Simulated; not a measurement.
# Ga_i (6-fold void) in GaN (F-43m), charge +2

Aim: the structure, spin and electronic states of Ga_i (6-fold void) in GaN (F-43m) with charge +2. The model is a cell of 54 host atoms with 1 Ga put in.

Calculated with an electronic-structure code; plane-wave PAW DFT, r2SCAN and PBEsol; relaxation and single points of a defect supercell at fixed charge in a uniform background.

Report form: the programs' logs are mostly left out.

In doubt: warnings of the run leave room for a lower electronic state (step 2), so energies may not be the lowest and differences between runs may mislead.

## 1. Set-up

The cell holds 55 atoms: 28 Ga and 27 N. Its edges and angles: a = 9.542 Å, b = 9.542 Å, c = 9.542 Å, α = 60.0°, β = 60.0°, γ = 60.0°. It derives from GaN (space group F-43m). Nearest the centre at fractional (0.208, 0.875, 0.708): Ga55 at 0.00 Å, Ga5 at 1.86 Å, N18 at 1.86 Å, Ga35 at 1.86 Å, N6 at 1.86 Å, Ga23 at 1.86 Å, N36 at 1.86 Å, N4 at 2.92 Å. The cell carries charge +2.

Structure file:

```xyz
55
Lattice="0.0000 6.7473 6.7473 6.7473 0.0000 6.7473 6.7473 6.7473 0.0000" Properties=species:S:1:pos:R:3 pbc="T T T"
Ga    0.0000    0.0000    0.0000
N     1.1245    1.1245    1.1245
Ga    2.2491    2.2491    0.0000
N     3.3736    3.3736    1.1245
Ga    4.4982    4.4982    0.0000
N     5.6227    5.6227    1.1245
Ga    2.2491    0.0000    2.2491
N     3.3736    1.1245    3.3736
Ga    4.4982    2.2491    2.2491
N     5.6227    3.3736    3.3736
Ga    6.7473    4.4982    2.2491
N     7.8718    5.6227    3.3736
Ga    4.4982    0.0000    4.4982
N     5.6227    1.1245    5.6227
Ga    6.7473    2.2491    4.4982
N     7.8718    3.3736    5.6227
Ga    8.9964    4.4982    4.4982
N    10.1209    5.6227    5.6227
Ga    0.0000    2.2491    2.2491
N     1.1245    3.3736    3.3736
Ga    2.2491    4.4982    2.2491
N     3.3736    5.6227    3.3736
Ga    4.4982    6.7473    2.2491
N     5.6227    7.8718    3.3736
Ga    2.2491    2.2491    4.4982
N     3.3736    3.3736    5.6227
Ga    4.4982    4.4982    4.4982
N     5.6227    5.6227    5.6227
Ga    6.7473    6.7473    4.4982
N     7.8718    7.8718    5.6227
Ga    4.4982    2.2491    6.7473
N     5.6227    3.3736    7.8718
Ga    6.7473    4.4982    6.7473
N     7.8718    5.6227    7.8718
Ga    8.9964    6.7473    6.7473
N    10.1209    7.8718    7.8718
Ga    0.0000    4.4982    4.4982
N     1.1245    5.6227    5.6227
Ga    2.2491    6.7473    4.4982
N     3.3736    7.8718    5.6227
Ga    4.4982    8.9964    4.4982
N     5.6227   10.1209    5.6227
Ga    2.2491    4.4982    6.7473
N     3.3736    5.6227    7.8718
Ga    4.4982    6.7473    6.7473
N     5.6227    7.8718    7.8718
Ga    6.7473    8.9964    6.7473
N     7.8718   10.1209    7.8718
Ga    4.4982    4.4982    8.9964
N     5.6227    5.6227   10.1209
Ga    6.7473    6.7473    8.9964
N     7.8718    7.8718   10.1209
Ga    8.9964    8.9964    8.9964
N    10.1209   10.1209   10.1209
Ga   10.6832    6.1850    7.3096
```

Known beforehand: the electronic dielectric constant, 6.00, and the static one, 10.56, computed on the host (DFPT, PBEsol, on the r2SCAN cell), and a cell off the functional's own equilibrium shifts the ionic part.

The cell's shortest repeat is 9.5 Å.

Spin is on, and the cell's moment is fixed at 1 μB.

## 2. Relaxing the atoms, r2SCAN

Random displacements of about 0.05 Å break the site symmetry at the start, so that the relaxation can reach a distorted minimum if there is one. Forces are taken on a 2×2×2 shifted mesh. The cell holds 2 electrons fewer than the neutral one, with a uniform background that keeps it neutral on the whole. The electron count is odd, so at least one spin is unpaired; this run locks the moment at 1 μB.

qp2_M1.relax/input.yaml reads:

```yaml
crystal:
  lattice:
    - [0.0, 2.24909694, 2.24909694]
    - [2.24909694, 0.0, 2.24909694]
    - [2.24909694, 2.24909694, 0.0]
  atoms:
    - { symbol: Ga, position: [0.0, 0.0, 0.0] }
    - { symbol: "N", position: [0.25, 0.25, 0.25] }
  supercell: [3, 3, 3]
  defects:
    - { interstitial: { symbol: Ga, position: [0.208333, 0.875, 0.708333] } }
total_charge: 2
basis:
  ecutwfc: 500
  xc_grid: 2
hamiltonian:
  xc: r2scan
  pseudopotentials: { kind: paw, paw: { folder: soft_1 } }
kpoints:
  mp_grid: { grid: [2, 2, 2], shift: [0.5, 0.5, 0.5] }
magnetization:
  spin_polarized: true
  initial_magnetization: 1
  spin_locking: { lock_magnetization: hard }
scf:
  occupations: { method: fixed }
  max_iter: 100
output:
  forces: true
  charged_corrections: { epsilon: 6.0, static_epsilon: 10.56 }
relax:
  f_tol: 0.02
  max_steps: 80
  random_displacement: { amplitude: 0.05, seed: 9633 }
checkpoint:
  write: "../qp2_M1.relax.run"
  compress: false
  write_wavefunctions: true
  write_every: 100000
```

Started as:

```bash
$ dft run input.yaml --threads 4 --pin off --max-ram 15073MiB --backend cpu --events-out ev --progress --plain --runs-dir out
```

Wall time 19 min (4 threads of Arm Neoverse V1, shared host); peak memory 6.2 GiB.

Relaxation path:

| step | energy less that of the first step (eV) | largest force component (eV/Å) |
| --- | --- | --- |
| 1 | 0.0000 | 13.6583 |
| 2 | -6.6100 | 4.8991 |
| 3 | -8.1980 | 1.4735 |
| 4 | -8.5452 | 0.8001 |
| 5 | -8.8243 | 0.4609 |
| 6 | -9.0270 | 0.3667 |
| 7 | -9.1082 | 0.0522 |
| 8 | -9.1094 | 0.0148 |

The atoms that moved most (Å, from the sites as typed, ahead of the random displacement, the mean shift of all atoms taken out):

| atom | dx | dy | dz | length |
| --- | --- | --- | --- | --- |
| Ga55 | 0.553 | 0.553 | -0.555 | 0.958 |
| Ga5 | -0.012 | -0.237 | 0.009 | 0.238 |
| Ga23 | -0.010 | -0.010 | 0.237 | 0.238 |
| Ga35 | -0.236 | -0.012 | 0.009 | 0.237 |
| Ga31 | -0.009 | 0.218 | 0.011 | 0.218 |
| Ga1 | 0.218 | -0.009 | 0.011 | 0.218 |
| Ga13 | -0.011 | -0.011 | -0.216 | 0.217 |
| N4 | -0.036 | -0.040 | 0.036 | 0.064 |

The largest force component ends at 0.0148 eV/Å, within the tolerance of 0.02 eV/Å. The energy fell by 9.11 eV, counted from the randomly displaced start.

Neighbours of Ga55 at the end:

| atom | distance (Å) |
| --- | --- |
| N14 | 1.931 |
| N6 | 1.931 |
| N36 | 1.931 |
| N18 | 1.933 |
| Ga13 | 2.473 |
| Ga35 | 2.476 |
| Ga31 | 2.476 |
| Ga1 | 2.476 |
| Ga5 | 2.477 |
| Ga23 | 2.479 |

## 3. Single point

This run also reports how far each state near the gap is spread, and the spin density at the nuclei.

qp2_M1.point/input.yaml reads:

```yaml
crystal:
  checkpoint: "../qp2_M1.relax.run"
  host: checkpoint
total_charge: 2
basis:
  ecutwfc: 500
  xc_grid: 2
hamiltonian:
  xc: r2scan
  pseudopotentials: { kind: paw, paw: { folder: soft_1 } }
kpoints:
  mp_grid: { grid: [2, 2, 2], shift: [0.5, 0.5, 0.5] }
magnetization:
  spin_polarized: true
  initial_magnetization: 1
  spin_locking: { lock_magnetization: hard }
scf:
  occupations: { method: fixed }
  max_iter: 100
output:
  forces: true
  eigenvalues: true
  charged_corrections:
    epsilon: 6.0
    static_epsilon: 10.56
    defect_position: [0.208333, 0.875, 0.708333]
  eigenstates: { localisation: true }
  populations: true
  efg: {}
  band_densities: [{ bands: [v1, v1] }, { bands: [c1, c1] }]
  write_density: true
  write_potential: true
  volumetric_format: npy
  elf: true
checkpoint:
  read: "../qp2_M1.relax.run"
  write: "../qp2_M1.point.run"
  compress: false
  write_wavefunctions: false
  write_every: 100000
```

Elapsed: 2.1 min, on 4 threads; peak memory 4.8 GiB.

States next to the filling edge at the first k-point, on the run's own zero (eigenstates.tsv). The participation number counts the atoms that a state is spread over, of 55; bands count from 0.

| spin | band | energy (eV) | occupation | participation | largest share on | share |
| --- | --- | --- | --- | --- | --- | --- |
| down | 242 | 9.030 | 1.00 | 23.7 | N46 | 0.11 |
| down | 243 | 9.036 | 1.00 | 29.5 | N16 | 0.05 |
| down | 244 | 9.258 | 1.00 | 35.2 | N46 | 0.05 |
| down | 245 | 9.258 | 1.00 | 35.3 | N46 | 0.05 |
| down | 246 | 9.725 | 1.00 | 31.7 | N40 | 0.06 |
| down | 247 | 9.725 | 1.00 | 31.7 | N44 | 0.06 |
| down | 248 | 12.442 | 0.00 | 47.5 | Ga55 | 0.04 |
| down | 249 | 13.869 | 0.00 | 29.4 | Ga55 | 0.10 |
| down | 250 | 14.150 | 0.00 | 39.9 | Ga23 | 0.06 |
| down | 251 | 14.153 | 0.00 | 40.0 | Ga31 | 0.05 |
| down | 252 | 14.191 | 0.00 | 30.0 | N18 | 0.10 |
| up | 243 | 9.007 | 1.00 | 29.2 | N16 | 0.05 |
| up | 244 | 9.224 | 1.00 | 35.0 | N46 | 0.05 |
| up | 245 | 9.224 | 1.00 | 35.0 | N46 | 0.05 |
| up | 246 | 9.693 | 1.00 | 31.1 | N40 | 0.06 |
| up | 247 | 9.693 | 1.00 | 31.1 | N44 | 0.06 |
| up | 248 | 12.320 | 1.00 | 43.7 | Ga55 | 0.05 |
| up | 249 | 13.746 | 0.00 | 29.9 | Ga55 | 0.10 |
| up | 250 | 14.052 | 0.00 | 37.5 | Ga55 | 0.06 |
| up | 251 | 14.055 | 0.00 | 37.9 | Ga55 | 0.06 |
| up | 252 | 14.069 | 0.00 | 30.2 | N18 | 0.09 |
| up | 253 | 14.512 | 0.00 | 45.7 | Ga17 | 0.06 |

Valence electrons by atom (Löwdin), nearest atoms first, with the excess over far atoms of the same element, which can also hold differences between inequivalent host sites (the log counts sites from 0):

| atom | distance from the centre (Å) | electrons | excess |
| --- | --- | --- | --- |
| Ga55 | 0.95 | 12.218 | 0.080 |
| N18 | 1.84 | 5.783 | -0.007 |
| N36 | 1.85 | 5.782 | -0.007 |
| N6 | 1.85 | 5.782 | -0.007 |
| Ga35 | 2.07 | 12.134 | -0.004 |
| Ga5 | 2.08 | 12.134 | -0.004 |
| Ga23 | 2.08 | 12.134 | -0.004 |
| N14 | 2.88 | 5.782 | -0.007 |

The largest moments in the atoms' spheres: N18 0.05, N14 0.05, N36 0.05, N6 0.05, N16 0.02, Ga55 0.02 μB.

Contact couplings A = (2/3) μ0 ge μB gN μN ρs / (2S h), for each element's most abundant magnetic isotope:

| atom | isotope | distance from the centre (Å) | contact spin density (e/Å³) | A (MHz) |
| --- | --- | --- | --- | --- |
| Ga55 | 69Ga | 0.95 | 6.06 | 965.9 |
| Ga17 | 69Ga | 3.73 | 2.33 | 370.8 |
| Ga15 | 69Ga | 4.89 | 2.02 | 322.8 |
| Ga53 | 69Ga | 3.73 | 2.01 | 320.8 |
| Ga11 | 69Ga | 3.73 | 2.01 | 320.5 |
| Ga13 | 69Ga | 3.12 | 0.913 | 145.6 |
| Ga35 | 69Ga | 2.07 | 0.895 | 142.6 |
| Ga5 | 69Ga | 2.08 | 0.889 | 141.8 |
| Ga31 | 69Ga | 3.13 | 0.822 | 131.0 |
| Ga1 | 69Ga | 3.13 | 0.821 | 130.9 |

Spin density in the ab plane at fractional z = 0.708, through the centre, with atoms of N and Ga within 0.45 Å of it.

Values in units of 1e-2 e/Å³, 13 rows by 16 columns, each cell a mean:
```
0.4 0.5 0.4 0.5 0.6 0.3 0.1 0.0 0.0 0.0 0.0 0.0 0.0 0.0 0.1 0.2
0.0 0.3 0.7 1.6 0.7 0.0 0.2 0.0 0.2 0.1 0.0 0.0 0.0 0.1 0.2 0.0
0.4 3.2 1.9 0.5 0.7 0.5 3.8 0.7 0.3 0.5 0.1 0.7 1.1 0.2 0.4 0.4
0.7 0.6 1.9 0.1 0.5 0.1 1.4 0.9 0.4 0.9 0.5 0.3 1.2 0.6 0.2 0.8
0.5 0.8 0.2 0.0 0.2 0.3 0.1 0.0 0.2 0.8 0.2 0.1 0.0 0.0 0.0 0.1
0.1 0.4 0.3 0.2 0.1 0.1 0.1 0.1 0.2 0.4 0.3 0.1 0.0 0.0 0.0 0.0
0.4 1.0 0.2 0.1 0.0 0.1 1.0 0.4 0.0 0.1 0.0 0.6 0.7 0.1 0.0 0.0
0.2 1.3 0.8 0.0 0.0 0.0 0.7 0.8 0.1 0.0 0.0 0.3 1.4 0.5 0.0 0.1
0.2 0.3 0.2 0.0 0.0 0.0 0.1 0.1 0.1 0.0 0.0 0.0 0.1 0.1 0.2 0.1
0.8 0.8 0.3 0.1 0.1 0.0 0.1 0.1 0.1 0.1 0.1 0.0 0.1 0.1 0.3 0.7
0.3 0.4 0.2 0.2 0.0 0.0 0.2 0.1 0.1 0.1 0.1 0.2 0.1 0.0 0.2 0.2
0.3 2.2 1.4 0.0 0.1 0.1 1.1 0.8 0.1 0.1 0.1 0.3 1.3 0.4 0.1 0.0
0.1 1.3 2.1 0.0 0.2 0.2 0.2 0.5 0.1 0.0 0.0 0.0 0.5 0.4 0.0 0.2
```
Columns run along a (9.5 Å), rows up along b (9.5 Å). Atoms in or near the plane, at fractional coordinates: N at (0.09, 0.08), Ga at (0.00, 0.34), N at (0.08, 0.42), Ga at (0.00, 0.67), N at (0.09, 0.75), N at (0.42, 0.09), Ga at (0.33, 0.34), N at (0.42, 0.41), N at (0.42, 0.75), Ga at (0.67, 0.00), N at (0.75, 0.09), Ga at (0.67, 0.34), N at (0.75, 0.42), Ga at (0.67, 0.67) and more.

ELF of down spins in the ab plane at fractional z = 0.708, through the centre, with atoms of N and Ga within 0.45 Å of it. It is the smooth field of the valence electrons, not physical close to the nuclei.

Ten even steps from '_' (0.03) to '@' (0.83), each cell a mean:
```
..::--==++++--::..__..::--++==::..____..::==++==::..__
..::::::::::::::::....................................
==++++--......::==++++==::..____..--====--::..____..--
@@@@@@##==::..::++%%@@@@%%==..__::**%%@@@@%%==..__..**
@@@@%%%%%%==::::++%%%%%%@@%%==....++@@@@%%@@%%==....++
##@@##**@@##--::--%%@@**##@@**::..--##@@****@@##::..::
::##@@@@@@%%--::::--%%@@@@@@##::....--##@@%%@@%%--....
__::**@@@@##--......--##@@@@**::______::**@@@@##--____
__....--++++::..____..::==**==::..____..::==++==::..__
........................................::............
======--..____..::------::..____..--====--::..____..--
%%@@@@%%==..__::++%%@@%%##==..__::**%%@@@@%%==..__::++
@@@@%%@@%%==....++@@@@%%@@%%==....++@@@@%%@@%%==....++
##@@****@@##::..::##@@****@@##::..::##@@****@@##::..::
--##@@%%@@%%--....--##@@%%@@%%--....--##@@%%@@%%--....
__::**@@@@##--______::##@@@@##--______::**@@@@##--____
__..::==**++::..____..::==**++::..____..::==**++::..__
......................................................
------::______..--======--..____..--====--::..____..::
%%@@@@##==..__::++%%@@@@%%++..__::**@@@@@@##==..__..++
@@@@%%@@@@==....++@@@@%%@@@@++....**@@@@%%@@%%==....++
%%@@**##@@##::..::**@@****@@##::..--%%@@**##@@**::..::
--%%@@%%@@%%--....::**@@%%@@%%--....--##@@%%@@**::....
..--##%%%%%%--..____::++%%@@##--______::**%%@@**::____
```
Columns run along a (9.5 Å), rows up along b (9.5 Å). Atoms in or near the plane, at fractional coordinates: N at (0.09, 0.08), Ga at (0.00, 0.34), N at (0.08, 0.42), Ga at (0.00, 0.67), N at (0.09, 0.75), N at (0.42, 0.09), Ga at (0.33, 0.34), N at (0.42, 0.41), N at (0.42, 0.75), Ga at (0.67, 0.00), N at (0.75, 0.09), Ga at (0.67, 0.34), N at (0.75, 0.42), Ga at (0.67, 0.67) and more.

Electrostatic potential energy in the ab plane at fractional z = 0.708, through the centre, with atoms of N and Ga within 0.45 Å of it. With pseudopotentials it is smooth inside the atoms' cores, unlike the true potential.

Values in eV, 13 rows by 16 columns, each cell a mean:
```
  5   4   7   6   3  11   4   8  12   6  20  15   5  12   6  11
  5   6   6   1   5   6   4  10  13  12   8   3   7  13  13   9
  0 -22  -3   6   6   6 -20 -10  10  10  10 -11 -18   7  10  10
  4 -11 -12   6   1   4  -5 -17   3   4  11   0 -16  -4   3  11
 22   4  11   8   6  22   4  10  10   5  27  16   6  11   5  23
  7   4  12  12   7   7   3   8  13  10   6   6   5  12  11   6
  2 -11   7  12  12   8 -10   2  12  12  11  -6  -6  11  12  12
  2 -22 -15   5   5   5 -14 -24   3   4   6  -5 -26  -4   3   6
 18   3   6   5  18  25   4   4   7   9  28  10   4   7   4  26
 11   3  12  12   6  14   5   9  13   8  11  10   5  13  10   7
  4   0  11  13  12   8  -3   7  13  13  10  -2   4  12  12  12
  1 -26 -10   8   4   5 -19 -21   6   6   7 -12 -25   1   5   6
  4  -1  -5   5   6  17   1  -5   4   8  20   5  -4   2   5  18
```
Columns run along a (9.5 Å; values clipped at the 3rd and 97th percentile), rows up along b (9.5 Å). Atoms in or near the plane, at fractional coordinates: N at (0.09, 0.08), Ga at (0.00, 0.34), N at (0.08, 0.42), Ga at (0.00, 0.67), N at (0.09, 0.75), N at (0.42, 0.09), Ga at (0.33, 0.34), N at (0.42, 0.41), N at (0.42, 0.75), Ga at (0.67, 0.00), N at (0.75, 0.09), Ga at (0.67, 0.34), N at (0.75, 0.42), Ga at (0.67, 0.67) and more.

## 4. Single point on the relaxed structure, PBEsol

PBEsol on the same structure is run to see how far the result rests on the functional, though not on the errors that semilocal functionals share.

qp2_M1.pbesol/input.yaml reads:

```yaml
crystal:
  checkpoint: "../qp2_M1.relax.run"
  host: checkpoint
total_charge: 2
basis:
  ecutwfc: 420
  xc_grid: 2
hamiltonian:
  xc: pbesol
  pseudopotentials: { kind: paw, paw: { folder: soft_1 }, xc_functional: pbe }
kpoints:
  mp_grid: { grid: [2, 2, 2], shift: [0.5, 0.5, 0.5] }
magnetization:
  spin_polarized: true
  initial_magnetization: 1
  spin_locking: { lock_magnetization: hard }
scf:
  occupations: { method: fermi_dirac, width: 0.01 }
  max_iter: 100
output:
  forces: true
  eigenvalues: true
  charged_corrections:
    epsilon: 6.0
    static_epsilon: 10.56
    defect_position: [0.208333, 0.875, 0.708333]
checkpoint:
  write: "../qp2_M1.pbesol.run"
  compress: false
  write_wavefunctions: false
  write_every: 100000
```

Elapsed: 2.1 min, on 4 threads; peak memory 3.8 GiB; 8.3 min of CPU time.

Under PBEsol at a 2×2×2 shifted mesh the largest force component on this structure is 0.05 eV/Å.

The largest moments in the atoms' spheres: N18 0.05, N14 0.05, N36 0.04, N6 0.04, Ga55 0.02, N16 0.02 μB.

From the caveats of place-levels on the r2SCAN run of this state at a 2×2×2 shifted mesh, each cut to its opening words:

- charge +2 (1 μB): it parts from the run at its places by a charge that spreads by about 2.3 Å along one vector (1.3 Å or more is wide), by its potential at epsilon 6, taken for [...]
- charge +2 (1 μB): a band-filling correction moves a carrier to the host's band edge, which changes its energy by -0.040 eV
- charge +2 (1 μB): the far atoms show a dipole or second moment of the defect's charge, for which the correction takes or leaves out 0.135 eV: further moments aren't read, and [...]
- charge +2 (1 μB): flagged: stability check not made

## 5. Results

```json
{"charge": "+2", "total moment": "1.00 μB, locked in the input", "energy gained in the first finished relaxation of this state as set up": "9.11 eV, from the start as set up", "largest displacement from the places given at the start (r2SCAN)": "0.96 Å", "neighbours of Ga55 (r2SCAN)": "N 1.93, N 1.93, N 1.93, N 1.93, Ga 2.47, Ga 2.48, Ga 2.48, Ga 2.48, Ga 2.48, Ga 2.48 Å", "states at the filling edge": "highest filled above lowest empty"}
```

What this shows: At charge +2 the cell relaxes by 9.11 eV from its start (a figure that depends in part on that start) in its first finished relaxation; after the last one (r2SCAN) atoms stand up to 0.96 Å from the places given at the start. place-levels (r2SCAN) holds charge +2 at 1 μB, and puts (+3/+2) at 2.22 eV (with band filling) and (+2/+1) at 2.72 eV (with band filling) (no change of the lowest state) above the valence top, with a gap of 2.17 eV. The energy fell by 9.109 eV from the randomly displaced start; against the sites as typed, Ga55 ends farthest off, by 0.96 Å, once the mean shift is taken out. Ga55 ends 0.95 Å from where it was put, so the defect's name tells the start alone. Against a neutral run at the same places, place-levels reads the difference in charge as wide (2.32 Å where it is widest against the cell, wide from 1.35 Å); the carrier so read can be that of either run. Under r2SCAN at a 2×2×2 shifted mesh, the highest filled level lies above the lowest empty one, over k-points or spin channels, which fixed occupations don't describe. Under r2SCAN at a 2×2×2 shifted mesh, the place-levels run that reads this state adds a band-filling term of -0.04 eV, which it does where it finds carriers beyond a band edge of the host. Under r2SCAN the spin or a carrier reads as spread out; as far as it is, those hyperfine couplings shrink as the cell grows and aren't those of a centre alone. Under PBEsol at a 2×2×2 shifted mesh, the place-levels run that reads this state adds a band-filling term of -0.11 eV, which it does where it finds carriers beyond a band edge of the host. Limits: r2SCAN makes the gap too small and tends to spread out bound carriers.

[Logs are printed without paths, hosts, clocks, repeated set-up lines and the standing remarks that a program may print on its own settings, such as how far it seeks lower states.]

[Hosts, paths, dates, database ids (printed as entryN), source tags and the programs' standing remarks are cut or masked in the printed files.]

[A defect's name tells the site on which it was built; relaxed atoms can leave that site.]

[For some hosts the program warned that the k-mesh of the response run may be too coarse for force constants and the static dielectric constant; such warnings are not shown here.]
